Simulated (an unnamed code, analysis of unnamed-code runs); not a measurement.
Records of electronic-structure calculations.

**Migration in LiPF6 (R-3): V_F hop (2.9 Å), charge +1**

The cell holds 63 atoms: 8 Li, 8 P and 47 F. Its edges and angles: a = 10.112 Å, b = 10.112 Å, c = 10.112 Å, α = 57.2°, β = 57.2°, γ = 57.2°. It derives from LiPF6 (space group R-3). Nearest the centre at fractional (0.635, 0.198, 0.416): F39 at 1.52 Å, F15 at 1.59 Å, Li33 at 1.60 Å, F36 at 2.38 Å, F37 at 2.45 Å, F58 at 2.76 Å, P41 at 2.78 Å, P57 at 3.04 Å. The cell carries charge +1.

| Property | Result |
| --- | --- |
| method | plane-wave PAW DFT, r2SCAN; relaxation of all atoms of a defect supercell at fixed charge in a uniform background (and 1 further level or step) |
| program | unnamed code |
| settings of one run | cutoff 500 eV, 1×1×1 k-mesh, hop length ideal 2.85072 Å, PAW set soft 2 |
| cost | 3 runs, 15 min in all on 8 threads of Arm Neoverse V2, shared host (the runs of this entry) |
| notes | The cell carries charge +1 in a uniform background. One k-point samples the zone, so gaps and level spacings can miss the band edges. |
| barrier forward | 1.06 eV (in doubt, see below) |
| barrier backward | 1.07 eV |
| end less start | -0.01 eV |
| hop length | 2.97 Å |
| band iterations, as the log counts them | 21 |

The top of the band lies 1.06 eV above the start and 1.07 eV above the end. In at least one step between neighbouring images a covalent bond changes partner or an atom goes far. The images sample such a step coarsely, so the top may lie higher.

[Hosts, paths, dates, database ids (printed as entryN), source tags and the programs' standing remarks are cut or masked in the printed files.]
